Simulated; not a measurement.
# The vacancy V_Ti in TiO2 (Pbcn) at charge 0, part 2 of 2

Aim: the structure, spin and electronic states of V_Ti in TiO2 (Pbcn) with charge 0. The model is a cell of 96 host atoms with 1 Ti taken out.

Plane-wave PAW DFT, r2SCAN; relaxation and single points of a defect supercell.

So far: Starting point; Geometry, r2SCAN.

### 3. Levels and charges at this geometry

Level of this step: plane-wave PAW DFT, r2SCAN; single point of a neutral defect supercell on the structure relaxed with r2SCAN; PAW set soft_1.

The relaxed structure is kept and the sampling changed to a 2×2×2 shifted mesh. This run also reports how far each state near the gap is spread, and the spin density at the nuclei.

The sampling is now a 2×2×2 shifted mesh.

File q0_M2.point/input.yaml:

```yaml
crystal:
  checkpoint: "../q0_M2.relax.run"
  host: checkpoint
basis:
  ecutwfc: 500
  xc_grid: 2
hamiltonian:
  xc: r2scan
  pseudopotentials: { kind: paw, paw: { folder: soft_1 } }
kpoints:
  mp_grid: { grid: [2, 2, 2], shift: [0.5, 0.5, 0.5] }
magnetization:
  spin_polarized: true
  initial_magnetization: 2
  spin_locking: { lock_magnetization: hard }
scf:
  occupations: { method: fermi_dirac, width: 0.01 }
  max_iter: 80
output:
  forces: true
  eigenvalues: true
  charged_corrections:
    epsilon: [8.12, 6.56, 7.66]
    static_epsilon: [96.87, 32.6, 88.34]
    defect_position: [0.5, 0.412091, 0.625]
  eigenstates: { localisation: true }
  populations: true
  efg: {}
  band_densities: [{ bands: [v1, v1] }, { bands: [c1, c1] }]
  write_density: true
  write_potential: true
  volumetric_format: npy
  elf: true
checkpoint:
  read: "../q0_M2.relax.run"
  write: "../q0_M2.point.run"
  compress: false
  write_wavefunctions: false
  write_every: 100000
```

The run is started by

```bash
dft run input.yaml --threads 32 --pin off --max-ram 56524MiB --backend cuda --events-out ev --progress --plain --runs-dir out --max-vram 78GiB
```

Numbers of over 12 decimals in the logs are rounded to 6 here.

The log of the run:

```text
[...]
crystal.checkpoint: the structure is that of <dir>, a `relax` run, at its step 12: its result, under r2scan at a charge of 0 e; 95 atoms read, 0 with a starting moment; crystal.structure_sha256 for this input is
[...]
Crystal: 95 atoms, lattice volume = 981.528 Å³
Basis set: ecut = 500 eV, 24899 PW (Γ), exchange–correlation on 144×162×144 points (8 copies of the dense FFT grid, shifted against one another)
Bands: 474, of which v1, the nominal top of the filled ones, is band 378 counted from 1 (377 counted from 0)
Symmetry: 1 space group operations
[...]
k-points: 4 of 8 (time reversal used)
[...]
Stability of the state it starts from, as read at its close in the collinear treatment: not read, because the mixer in use, unlike msr1, does not test its closes by its own steps (another_mixer); its run was given moments
Starting moments: Σ|m| = 2 μB on 95 of 95 sites; this step starts from the density that it was given
[...]
iter 1 solved again at ethr=1.67e-7 eV; its pass at ethr=3.10e-3 eV (dr2=1.26e-3 eV) is discarded
SCF iter   1: F=—  HF=-114161.207488 eV  |F-HF|=—  |Δ(HF+E_count)|=         —  Δρ=9.08e-5 (↑7.05e-5 ↓9.08e-5)  dr2=1.54e-4  dr2_τ=2.00e-6  dr2_m=1.17e-5  M=2.000 μB ∫|m|=4.706 μB  β_m=1.20  ethr=1.67e-7  ⟨swp⟩=4.0  Hψ=24988  notcnv=0
[...]
SCF 1 converged in 10 iterations: F = -114161.214335 eV  dr2 = 4.46e-8
[...]
SCF converged after 10 iterations
[...]
--- Löwdin populations: 95 sites ---
  site symbol       q [e]    m [muB]
     0     Ti     10.5109     0.0381
     1     Ti     10.5065    -0.0021
  [... 14 atoms left out ...]
    16      O      6.3904    -0.8871
  [... 1 atom left out ...]
    18      O      6.4057     0.8559
  [... 1 atom left out ...]
    20      O      6.6951     0.0463
  [... 25 atoms left out ...]
    46      O      6.5733    -0.0010
  [... 6 atoms left out ...]
    53      O      6.4078     0.8475
  [... 5 atoms left out ...]
    59      O      6.6937     0.0078
  [... 6 atoms left out ...]
    66      O      6.3945     0.8914
  [... 7 atoms left out ...]
    74     Ti     10.5080    -0.0404
  [... 11 atoms left out ...]
    86     Ti     10.5068    -0.0411
  [... 5 atoms left out ...]
    92      O      6.5770     0.0190
  [... 2 atoms left out ...]
  spilling = 0.003190 (of n_electrons = 756.000000)
--- Band densities, each state counted as filled ---
  window                                       electrons  max residual (eV)  cut levels
  bands: [v1, v1]                    1.000000 + 1.000000             9.5e-5           0
  bands: [c1, c1]                    1.000000 + 1.000000             8.9e-5           0
```

The job ended after 13 s (1 × NVIDIA GB200 with 32 threads of Arm Neoverse V2, shared host; peak memory 3.6 GiB).

Under r2SCAN at a 2×2×2 shifted mesh the largest force component on this structure is 0.03 eV/Å.

States next to the filling edge at the first k-point, on the run's own zero (eigenstates.tsv). The participation number counts the atoms that a state is spread over, of 95; bands count from 0.

| spin | band | energy (eV) | occupation | participation | largest share on | share |
| --- | --- | --- | --- | --- | --- | --- |
| down | 371 | 7.971 | 1.00 | 47.7 | O91 | 0.04 |
| down | 372 | 8.008 | 1.00 | 48.2 | O33 | 0.05 |
| down | 373 | 8.027 | 1.00 | 41.6 | O22 | 0.05 |
| down | 374 | 8.044 | 1.00 | 36.0 | O41 | 0.07 |
| down | 375 | 8.099 | 1.00 | 43.6 | O19 | 0.05 |
| down | 376 | 8.199 | 1.00 | 14.9 | O81 | 0.16 |
| down | 377 | 9.174 | 0.00 | 4.8 | O19 | 0.38 |
| down | 378 | 9.220 | 0.00 | 5.2 | O54 | 0.36 |
| down | 379 | 9.474 | 0.00 | 2.6 | O67 | 0.62 |
| down | 380 | 11.392 | 0.00 | 30.1 | Ti63 | 0.08 |
| down | 381 | 11.405 | 0.00 | 30.5 | Ti2 | 0.09 |
| up | 373 | 7.947 | 1.00 | 49.2 | O53 | 0.05 |
| up | 374 | 7.955 | 1.00 | 46.4 | O91 | 0.05 |
| up | 375 | 8.007 | 1.00 | 42.2 | O70 | 0.05 |
| up | 376 | 8.025 | 1.00 | 37.0 | O36 | 0.05 |
| up | 377 | 8.057 | 1.00 | 36.5 | O35 | 0.08 |
| up | 378 | 8.124 | 1.00 | 27.9 | O81 | 0.11 |
| up | 379 | 9.447 | 0.00 | 2.4 | O17 | 0.64 |
| up | 380 | 11.390 | 0.00 | 30.3 | Ti63 | 0.07 |
| up | 381 | 11.410 | 0.00 | 30.6 | Ti2 | 0.10 |
| up | 382 | 11.425 | 0.00 | 28.1 | Ti14 | 0.10 |
| up | 383 | 11.431 | 0.00 | 33.1 | Ti72 | 0.08 |

Under r2SCAN at the first k-point of a 2×2×2 shifted mesh, the highest filled state is spin down, spread over 15 of 95 atoms, and the lowest empty one, 0.97 eV above it, is spin down, spread over 5 of 95 atoms.

Valence electrons by atom (Löwdin), nearest atoms first, with the excess over far atoms of the same element, which can also hold differences between inequivalent host sites (the log counts sites from 0):

| atom | distance from the centre (Å) | electrons | excess |
| --- | --- | --- | --- |
| O67 | 1.95 | 6.395 | -0.316 |
| O17 | 1.95 | 6.390 | -0.320 |
| O54 | 2.10 | 6.408 | -0.302 |
| O19 | 2.11 | 6.406 | -0.304 |
| O93 | 2.23 | 6.577 | -0.133 |
| O47 | 2.24 | 6.573 | -0.137 |
| Ti87 | 3.03 | 10.507 | -0.003 |
| Ti75 | 3.03 | 10.508 | -0.002 |

The largest moments in the atoms' spheres: O67 0.75, O17 -0.74, O19 0.71, O54 0.70, O7 0.08, O64 0.06 μB.

From the caveats of place-levels on the r2SCAN run of this state at a 2×2×2 shifted mesh, each cut to its opening words:

- charge 0 (2 μB): its displacements don't fall off away from the defect: farther atoms stand 0.033 Å off the host's places
- charge 0 (2 μB): flagged: stability check not made

### 4. What came out

* charge: 0
* total moment: 2.00 μB, locked in the input
* energy over the lowest state of this charge, uncorrected: 0.10 eV
* energy gained in the first finished relaxation of this state as set up: 2.51 eV, from the randomly displaced start
* largest displacement from the ideal sites: 0.16 Å
* atoms nearest to the centre: O 1.95, O 1.95, O 2.10, O 2.11, O 2.23, O 2.24 Å
* highest filled state at the first k-point: spin down, spread over 15 of 95 atoms
* lowest empty state at the first k-point: 0.97 eV above it, spin down, spread over 5 of 95 atoms
* largest moment in an atom's sphere: 0.75 μB on O67; 3 others come within a tenth of that

**Reading.** At charge 0 the cell relaxes by 2.51 eV from its start (a figure that depends in part on that start) in its first finished relaxation; after the last one (r2SCAN) atoms stand up to 0.16 Å from the ideal sites; at the first k-point the highest filled state is spread over 15 of 95 atoms and the lowest empty one lies 0.97 eV above it. place-levels (r2SCAN) holds charge 0 at 0 μB (lowest) and 2 μB (0.10 eV over the lowest), and puts (0/−1) at 0.27 eV (no change of the lowest state) above the valence top, with a gap of 3.05 eV. Another run of this charge, with another spin or start, lies 0.10 eV lower under r2SCAN at a 2×2×2 shifted mesh, a margin that sampling or further relaxation can turn. The energy fell by 2.514 eV from the randomly displaced start; against the sites as typed, O19 ends farthest off, by 0.16 Å, once the mean shift is taken out. What this leaves open: r2SCAN makes the gap too small and tends to spread out bound carriers.

[Logs are printed without paths, hosts, clocks, repeated set-up lines and the standing remarks that a program may print on its own settings, such as how far it seeks lower states.]

[Hosts, paths, dates, database ids (printed as entryN), source tags and the programs' standing remarks are cut or masked in the printed files.]

[A defect's name tells the site on which it was built; relaxed atoms can leave that site.]

[For some hosts the program warned that the k-mesh of the response run may be too coarse for force constants and the static dielectric constant; such warnings are not shown here.]
